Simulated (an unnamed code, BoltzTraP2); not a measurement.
# Band extrema and thermoelectric coefficients of NiWO4

Aim: where do the bands of NiWO4 have their extrema, how heavy are electrons and holes, and what Seebeck coefficient follows?

Program: the unnamed code. Level of theory: DFT LDA+U, scalar-relativistic, plane waves, PAW. Results are calculated unless marked as measured.

## 1. Starting point

The structure is monoclinic, space group P2/c (No. 13). Conventional cell: a = 4.599 Å, b = 5.661 Å, c = 4.907 Å, α = 90.00°, β = 90.03°, γ = 90.00°. Nearest to Ni lie 6 O at 1.99 to 2.07 Å. Nearest to W lie 6 O at 1.80 to 2.11 Å. Nearest to O lie 2 W at 1.96 to 2.11 Å and 1 Ni at 1.99 Å. O has 1 W at 1.80 Å and 2 Ni at 2.06 to 2.07 Å nearest. Farther neighbours and most contacts between anions are not listed.

## 2. A first look on a coarse mesh

A cheap first run: it tells metal from semiconductor and sets the mesh and the occupations of what follows.

input.yaml reads:

```yaml
crystal:
  lattice:
    - [4.5992, 0.0, 0.0]
    - [0.0, 5.6606, 0.0]
    - [-0.002569, 0.0, 4.906799]
  atoms:
    - { symbol: Ni, position: [0.5, 0.6616, 0.0], spin: 2.0 }
    - { symbol: Ni, position: [0.5, 0.3384, 0.5], spin: -2.0 }
    - { symbol: W, position: [0.0, 0.1786, 0.0] }
    - { symbol: W, position: [0.0, 0.8214, 0.5] }
    - { symbol: O, position: [0.2241, 0.1105, 0.6704] }
    - { symbol: O, position: [0.7759, 0.1105, 0.3296] }
    - { symbol: O, position: [0.7759, 0.8895, 0.8296] }
    - { symbol: O, position: [0.2241, 0.8895, 0.1704] }
    - { symbol: O, position: [0.2644, 0.3772, 0.1453] }
    - { symbol: O, position: [0.7356, 0.3772, 0.8547] }
    - { symbol: O, position: [0.7356, 0.6228, 0.3547] }
    - { symbol: O, position: [0.2644, 0.6228, 0.6453] }
kpoints:
  mp_grid: { grid: [4, 4, 4] }
hamiltonian:
  xc: lda
  hubbard:
    sites: [{ species: Ni, l: d, u_eff: 6.2 }, { species: W, l: d, u_eff: 6.2 }]
    projectors: ortho-atomic
scf:
  occupations: { method: gaussian, width: 0.05 }
output:
  forces: true
  stress: true
  eigenvalues: true
  populations: true
magnetization:
  spin_polarized: true
```

On the command line:

```console
> dft run input.yaml --threads 4 --pin off --max-ram 10240MiB --backend cpu --events-out ev --progress --plain --runs-dir out
```

Numbers of over 12 decimals in the logs are rounded to 6 here.

What it wrote:

```text
Engine: dft, x86_64-unknown-linux-gnu
Pseudopotentials: kind: paw
Pseudopotential: Ni, paw, valence charge 18, recommended cutoff 420 eV (normal), Ni.paw
Pseudopotential: W, paw, valence charge 14, recommended cutoff 420 eV (normal), W.paw
Pseudopotential: O, paw, valence charge 6, recommended cutoff 420 eV (normal), O.paw
Functional definition: SPW92
  exchange = slater_x
  correlation = pw_c
Crystal: 12 atoms, lattice volume = 127.745 Å³
Basis set: ecut = 420 eV, 2499 PW (Γ)
Bands: 70, of which v1, the nominal top of the filled ones, is band 56 counted from 1 (55 counted from 0)
Symmetry: 2 space group operations
Space group: P2 (ITA 3), of the structure as read, at distance tolerance 5.0e-5 Å
Magnetic group: BNS 13.68 (UNI 75), of the structure as read, at distance tolerance 5.0e-5 Å
k-points: 30 of 64 (time reversal used)
Non-local potential: Ni, projectors of the file, l = 0: 3, l = 1: 2, l = 2: 3, l = 3: 1
Non-local potential: W, projectors of the file, l = 0: 3, l = 1: 2, l = 2: 2, l = 3: 1
Non-local potential: O, projectors of the file, l = 0: 2, l = 1: 2, l = 2: 1
PAW form: soft (Blöchl's): semilocal exchange-correlation on the pseudo side does not see the compensation charge
PAW frozen core: Ni, regenerated for the run's functional, and the local potential with it (the file was generated under x = pbe(κ = 0.804, μ = 0.219515), c = pbe(β = 0.066725))
PAW frozen core: W, regenerated for the run's functional, and the local potential with it (the file was generated under x = pbe(κ = 0.804, μ = 0.219515), c = pbe(β = 0.066725))
PAW frozen core: O, regenerated for the run's functional, and the local potential with it (the file was generated under x = pbe(κ = 0.804, μ = 0.219515), c = pbe(β = 0.066725))
PAW one-centre angular grid: Ni, 590 points (default); XC on 64 Gauss nodes
PAW one-centre angular grid: W, 590 points (default); XC on 64 Gauss nodes
PAW one-centre angular grid: O, 110 points (default); XC on 64 Gauss nodes
Initial density: superposition of atomic densities (chi_scale 0.1, normalization cell, long waves kept (reshape's long-wave potential 0.11 eV rms))
Starting moments: Σ|m| = 4 μB on 2 of 12 sites
Starting magnetic order: antiferromagnet; an inversion exchanges its spin sublattices: spin-degenerate at every k-point
Initial wavefunctions: pseudopotential atomic-orbital guess
Functional: x = slater, c = lda
SCF iter   1: F=—  HF=-36255.085697 eV  |F-HF|=—  |Δ(HF+E_count)|=         —  Δρ=2.15e-1 (↑2.15e-1 ↓2.15e-1)  dr2=1.89e2  dr2_m=1.49e1  M=0.000 μB ∫|m|=0.275 μB  β_m=0.30  ethr=3.10e-3  ⟨swp⟩=6.0  Hψ=14765  notcnv=0  defer=94
preconditioner: auto → Kerker (q_TF=auto, 2.669 Å⁻¹)  [metal: Δε(μ)=0.031 eV  Ē_g=13.709 eV  σ=0.050 eV  W_gap=0.33  n_scr=38 (ndim 8)  ℏωp=29.4 eV  f_vac=0.001  D(μ)=5.17/eV (n_scr^D=38)]
spin=Collinear: Kerker preconditioning applied to the charge; magnetization (m = ρ↑ − ρ↓) channel mixes plain (no charge-response kernel on spin).
SCF iter   2: F=—  HF=-36233.104747 eV  |F-HF|=—  |Δ(HF+E_count)|=    2.20e1  Δρ=5.88e-2 (↑5.88e-2 ↓5.88e-2)  dr2=2.43e1  dr2_m=5.43e-1  M=0.000 μB ∫|m|=3.099 μB  β_m=0.30  ethr=3.10e-3  ⟨swp⟩=4.0  Hψ=11294  notcnv=0  defer=352
preconditioner: auto → Resta (q_TF=auto, 2.669 Å⁻¹)  ε∞=6.7  [insulator: Δε(μ)=0.427 eV  Ē_g=12.281 eV  σ=0.050 eV  W_gap=1.00  n_scr=38 (ndim 8)  ℏωp=29.4 eV  f_vac=0.001  D(μ)=0.00/eV (n_scr^D=0)  ε∞_Penn≈6.7]
spin=Collinear: Resta preconditioning applied to the charge; magnetization (m = ρ↑ − ρ↓) channel mixes plain (no charge-response kernel on spin).
SCF iter   3: F=—  HF=-36229.352546 eV  |F-HF|=—  |Δ(HF+E_count)|=    3.75e0  Δρ=3.52e-2 (↑3.52e-2 ↓3.52e-2)  dr2=7.18e0  dr2_m=3.24e-1  M=0.000 μB ∫|m|=3.308 μB  β_m=1.00  ethr=3.10e-3  ⟨swp⟩=3.0  Hψ=7704  notcnv=0  defer=358
SCF iter   4: F=—  HF=-36228.622444 eV  |F-HF|=—  |Δ(HF+E_count)|=   7.30e-1  Δρ=2.31e-2 (↑2.31e-2 ↓2.31e-2)  dr2=8.07e-1  dr2_m=2.10e-1  M=0.000 μB ∫|m|=3.568 μB  β_m=1.00  ethr=3.10e-3  ⟨swp⟩=3.0  Hψ=6964  notcnv=0  defer=360
SCF iter   5: F=—  HF=-36229.584215 eV  |F-HF|=—  |Δ(HF+E_count)|=   9.62e-1  Δρ=1.55e-2 (↑1.55e-2 ↓1.55e-2)  dr2=4.84e-1  dr2_m=7.87e-2  M=0.000 μB ∫|m|=3.700 μB  β_m=1.00  ethr=7.21e-4  ⟨swp⟩=2.8  Hψ=7027  notcnv=0  defer=360
SCF iter   6: F=—  HF=-36230.232833 eV  |F-HF|=—  |Δ(HF+E_count)|=   6.49e-1  Δρ=9.22e-3 (↑9.22e-3 ↓9.22e-3)  dr2=2.94e-1  dr2_m=1.64e-2  M=0.000 μB ∫|m|=3.741 μB  β_m=1.00  ethr=4.32e-4  ⟨swp⟩=2.0  Hψ=6288  notcnv=0  defer=360
SCF iter   7: F=—  HF=-36230.580718 eV  |F-HF|=—  |Δ(HF+E_count)|=   3.48e-1  Δρ=2.52e-3 (↑2.52e-3 ↓2.52e-3)  dr2=1.98e-2  dr2_m=9.84e-4  M=0.000 μB ∫|m|=3.745 μB  β_m=0.30  ethr=2.63e-4  ⟨swp⟩=2.0  Hψ=6209  notcnv=0  defer=360
Mixer restart at iter 7: flushing history
spin-set hold released at iteration 7 (site moments contracting): the magnetisation degrees of freedom join the quasi-Newton model from the next iteration; the mixer history was flushed
SCF iter   8: F=—  HF=-36230.828215 eV  |F-HF|=—  |Δ(HF+E_count)|=   2.47e-1  Δρ=3.59e-3 (↑3.59e-3 ↓3.59e-3)  dr2=3.94e-2  dr2_m=6.86e-3  M=0.000 μB ∫|m|=3.773 μB  β_m=0.60  ethr=1.77e-5  ⟨swp⟩=2.0  Hψ=8484  notcnv=0  defer=360
SCF iter   9: F=—  HF=-36231.148938 eV  |F-HF|=—  |Δ(HF+E_count)|=   3.21e-1  Δρ=4.20e-3 (↑4.20e-3 ↓4.20e-3)  dr2=3.25e-2  dr2_m=1.32e-3  M=0.000 μB ∫|m|=3.816 μB  β_m=0.58  ethr=1.77e-5  ⟨swp⟩=3.2  Hψ=8813  notcnv=0  defer=360
SCF iter  10: F=—  HF=-36231.135908 eV  |F-HF|=—  |Δ(HF+E_count)|=   1.30e-2  Δρ=1.43e-3 (↑1.43e-3 ↓1.43e-3)  dr2=6.86e-3  dr2_m=1.25e-3  M=0.000 μB ∫|m|=3.830 μB  β_m=0.58  ethr=1.77e-5  ⟨swp⟩=2.0  Hψ=8700  notcnv=0  defer=360
SCF iter  11: F=—  HF=-36231.135053 eV  |F-HF|=—  |Δ(HF+E_count)|=   8.56e-4  Δρ=4.80e-4 (↑4.80e-4 ↓4.80e-4)  dr2=7.78e-4  dr2_m=1.57e-4  M=0.000 μB ∫|m|=3.824 μB  β_m=0.79  ethr=6.13e-6  ⟨swp⟩=2.0  Hψ=5362  notcnv=0  defer=360
SCF iter  12: F=—  HF=-36231.134986 eV  |F-HF|=—  |Δ(HF+E_count)|=   6.70e-5  Δρ=1.42e-4 (↑1.42e-4 ↓1.42e-4)  dr2=7.28e-5  dr2_m=1.55e-6  M=0.000 μB ∫|m|=3.822 μB  β_m=0.74  ethr=6.95e-7  ⟨swp⟩=2.0  Hψ=5768  notcnv=0  defer=360
SCF iter  13: F=—  HF=-36231.134977 eV  |F-HF|=—  |Δ(HF+E_count)|=   8.61e-6  Δρ=6.21e-5 (↑6.21e-5 ↓6.21e-5)  dr2=7.59e-6  dr2_m=1.46e-6  M=0.000 μB ∫|m|=3.821 μB  β_m=0.81  ethr=6.50e-8  ⟨swp⟩=2.0  Hψ=6240  notcnv=0  defer=360
SCF iter  14: F=—  HF=-36231.134980 eV  |F-HF|=—  |Δ(HF+E_count)|=   2.32e-6  Δρ=3.02e-5 (↑3.02e-5 ↓3.02e-5)  dr2=1.60e-6  dr2_m=3.91e-7  M=0.000 μB ∫|m|=3.821 μB  β_m=0.90  ethr=6.77e-9  ⟨swp⟩=2.0  Hψ=6900  notcnv=0  defer=360
SCF iter  15: F=—  HF=-36231.134981 eV  |F-HF|=—  |Δ(HF+E_count)|=   1.79e-6  Δρ=2.78e-5 (↑2.78e-5 ↓2.78e-5)  dr2=2.63e-6  dr2_m=1.57e-7  M=0.000 μB ∫|m|=3.821 μB  β_m=0.90  ethr=1.43e-9  ⟨swp⟩=2.0  Hψ=6900  notcnv=0  defer=360
SCF iter  16: F=—  HF=-36231.134982 eV  |F-HF|=—  |Δ(HF+E_count)|=   6.14e-7  Δρ=7.40e-6 (↑7.36e-6 ↓7.40e-6)  dr2=1.47e-7  dr2_m=1.89e-8  M=0.000 μB ∫|m|=3.821 μB  β_m=0.95  ethr=1.43e-9  ⟨swp⟩=2.0  Hψ=7194  notcnv=0  defer=360
SCF iter  17: F=-36231.134982 eV  HF=-36231.134982 eV  |F-HF|=7.30e-9  |Δ(HF+E_count)|=   1.48e-7  Δρ=3.61e-6 (↑3.61e-6 ↓3.54e-6)  dr2=3.79e-8  dr2_m=4.65e-9  M=0.000 μB ∫|m|=3.821 μB  ethr=8.93e-11  ⟨swp⟩=12.5  Hψ=19560  notcnv=0
SCF 1 converged in 17 iterations: F = -36231.134982 eV  dr2 = 3.79e-8
  greatest PAW one-centre occupation: 1.003 electrons in one spin orbital (limit 2), on the Ni atom at site 0 (counted from 0), in its partial waves of l = 1
Symmetry: 1 space group operations
k-points: 36 of 64 (time reversal used)
Initial density: read from a saved state, or passed on in memory by an earlier SCF of this step, an earlier step, the calling program or the single point that the run made first
Starting moments: Σ|m| = 4 μB on 2 of 12 sites; this step starts from the density that it was given
Initial wavefunctions: those read from a saved state, or passed on in memory by an earlier step or the calling program
iter 1 solved again at ethr=3.39e-11 eV; its pass at ethr=8.93e-7 eV (dr2=3.79e-8 eV) is discarded
SCF iter   1: F=—  HF=-36231.134982 eV  |F-HF|=—  |Δ(HF+E_count)|=         —  Δρ=3.61e-6 (↑3.61e-6 ↓3.54e-6)  dr2=3.79e-8  dr2_m=4.65e-9  M=0.000 μB ∫|m|=3.821 μB  ethr=3.39e-11  ⟨swp⟩=1.0  Hψ=20118  notcnv=0
preconditioner: auto → Resta (q_TF=auto, 2.669 Å⁻¹)  ε∞=7.3  [insulator: Δε(μ)=2.753 eV  Ē_g=11.735 eV  σ=0.050 eV  W_gap=1.00  n_scr=38 (ndim 8)  ℏωp=29.4 eV  f_vac=0.030  D(μ)=0.00/eV (n_scr^D=0)  ε∞_Penn≈7.3]
spin=Collinear: Resta preconditioning applied to the charge; magnetization (m = ρ↑ − ρ↓) channel mixes plain (no charge-response kernel on spin).
an SCF along what the orbitals of the run's state read of its open shells (or to have them read: on a GPU, or by another smearing), with 1 of the crystal's symmetry operations given up (36 k-points in place of 30), reached no lower state that the run goes on to. This is no proof of a minimum
SCF converged after 17 iterations
Magnetization: 0.0000 μB (56.0000 up, 56.0000 down)
Absolute magnetization: 3.8274 μB (∫|ρ↑−ρ↓|, with the PAW one-centre terms)
Spin contamination: 2.0015 ħ² per cell (⟨S²⟩ above its minimum at these occupations)
Per-site moments (μB) at R_I (Å): [(1.659145, 0.822376), (-1.659144, 0.822376), (-0.00409732, 0.743638), (0.00409734, 0.743638), (-0.020782, 0.807094), (-0.020782, 0.807094), (0.020782, 0.807094), (0.020782, 0.807094), (-0.00149517, 0.743638), (-0.00149517, 0.743638), (0.00149504, 0.743638), (0.00149504, 0.743638)]
Free energy (F): -36231.134982 eV
Harris-Foulkes:  -36231.134982 eV  (|F-HF|=7.30e-9)
Internal energy: -36231.134982 eV  (E = F + TS)
E sigma→0 (E₀):  -36231.134982 eV
Fermi energy:    11.108589 eV
--- Per-component energies (eV) ---
  E_band       = -1315.656069
  E_kinetic    = 2829.313066
  E_local      = -13328.257927  (includes V_loc(G=0)·N_el)
  E_nonlocal   = 1690.787915
  E_hartree    = 5278.314181
  E_xc         = -1266.534944
  E_vxc        = -1425.995829  (∫ρ·V_xc dr)
  E_hubbard    = 16.191035  (on-site DFT+U / exact-exchange correction)
  E_vhub       = -41.289798  (the Hubbard potential's part of the band-sum identity)
  E_paw        = -20918.368148  (= ΣΔE_a)
  E_vpaw       = -1596.843055  (= ΣTr[D̂ρ^β])
  E_aug_tail   = 0.021067  (compensation charges beyond the density's cutoff)
  E_ewald      = -10534.811145
  E_core_change = 2.209919  (= ΣΔE_core)
  E_smearing   = -0.000000  (= −TS)
  E_closure    = 0.000000  (closes the sum)
  Σ components = -36231.134982   (vs F -36231.134982, Δ=0.00e0)
--- Forces (eV/Å), atoms counted from 1 ---
  atom   1  Ni     0.00000000    -0.37751557     0.00000000
  atom   2  Ni    -0.00000000     0.37751563    -0.00000000
  atom   3  W     -0.00000000    -0.39889793    -0.00000000
  atom   4  W      0.00000000     0.39889770     0.00000000
  atom   5  O     -1.03388068    -0.25830803     0.91692930
  atom   6  O      1.03388068    -0.25830803    -0.91692930
  atom   7  O      1.03388205     0.25830832    -0.91693009
  atom   8  O     -1.03388205     0.25830832     0.91693009
  atom   9  O     -0.38160570    -0.20894904     0.09747475
  atom  10  O      0.38160570    -0.20894904    -0.09747475
  atom  11  O      0.38160553     0.20894850    -0.09747388
  atom  12  O     -0.38160553     0.20894850     0.09747388
  max |Σ_I F_I| component: 6.59e-7 eV/Å
--- Stress (GPa, compression-positive) ---
       -8.640771      -0.000000       2.833377
       -0.000000      -6.864446       0.000000
        2.833576       0.000000      -8.798136
  P = ⅓ Tr σ = -8.1011 GPa (-81.011 kbar)
--- Band table (eV; the first three rows and the last of 60) ---
  k-point 0 ↑: bands = [... 52 lower, 8.8222, 9.1171, 9.4753, 9.5247, 12.5389, 13.1237, 13.1485, 13.5134, ... 10 higher]
  k-point 1 ↑: bands = [... 52 lower, 8.9954, 9.2134, 9.3621, 9.4723, 12.8015, 13.0502, 13.3257, 13.3719, ... 10 higher]
  k-point 2 ↑: bands = [... 52 lower, 9.1520, 9.1644, 9.3363, 9.4536, 12.9075, 13.0416, 13.3492, 13.3634, ... 10 higher]
  k-point 29 ↓: bands = [... 52 lower, 8.7712, 8.8206, 9.3733, 9.6117, 12.5268, 12.7358, 13.4118, 13.4239, ... 10 higher]
Occupation matrices written to <dir>
--- Löwdin populations: 12 sites ---
  site symbol       q [e]    m [muB]
     0     Ni     16.7504     1.6708
     1     Ni     16.7504    -1.6708
     2      W     12.0664    -0.0124
     3      W     12.0664     0.0124
     4      O      6.7571    -0.0345
     5      O      6.7571    -0.0345
     6      O      6.7571     0.0345
     7      O      6.7571     0.0345
     8      O      6.6936    -0.0043
     9      O      6.6936    -0.0043
    10      O      6.6936     0.0043
    11      O      6.6936     0.0043
  spilling = 0.005032 (of n_electrons = 112.000000)
```

Run time: 65 s. Hardware: 4 threads of Intel Xeon at 2.50GHz (Skylake/Cascade Lake), shared host; peak memory 1.3 GiB.

The column dr2 measures how far the density is from self-consistency, as an energy; F and HF (Harris–Foulkes) agree once it is small.

A gap read on the k-mesh alone can miss the band edges.

This step gave:

- free energy: -36231.1350 eV
- absolute magnetization: 3.827 μB
- pressure: -8.101 GPa
- energy per atom: -3019.2612 eV
- volume per atom: 10.65 Å³/atom
- gap by spin: 2.753, 2.753 eV
- VBM k: 0, -0.5, 0
- CBM k: -0.5, -0.5, 0.25
- gap on the ground-state mesh: 2.753 eV
- direct gap on the ground-state mesh: 2.884 eV

Site moment by atom:

```
atom  site moment (μB)
 Ni1              1.66
 Ni2             -1.66
  W3              0.00
  W4              0.00
  O5             -0.02
  O6             -0.02
  O7              0.02
  O8              0.02
  O9              0.00
 O10              0.00
 O11              0.00
 O12              0.00
```

Force by atom:

```
atom  x (eV/Å)  y (eV/Å)  z (eV/Å)  size
 Ni1      0.00     -0.38      0.00  0.38
 Ni2      0.00      0.38      0.00  0.38
  W3      0.00     -0.40      0.00  0.40
  W4      0.00      0.40      0.00  0.40
  O5     -1.03     -0.26      0.92  1.41
  O6      1.03     -0.26     -0.92  1.41
  O7      1.03      0.26     -0.92  1.41
  O8     -1.03      0.26      0.92  1.41
  O9     -0.38     -0.21      0.10  0.45
 O10      0.38     -0.21     -0.10  0.45
 O11      0.38      0.21     -0.10  0.45
 O12     -0.38      0.21      0.10  0.45
```

The cell starts stretched (-8.1 GPa), and the mesh shows a gap of 2.75 eV.

(Part 1 of 5 ends here.)

[Launcher and loader lines and one remark on files are left out of these logs.]

[Logs are printed without paths, hosts, clocks, repeated set-up lines and the standing remarks that a program may print on its own settings, such as how far it seeks lower states.]

[Hosts, paths, dates, database ids (printed as entryN), source tags and the programs' standing remarks are cut or masked in the printed files.]
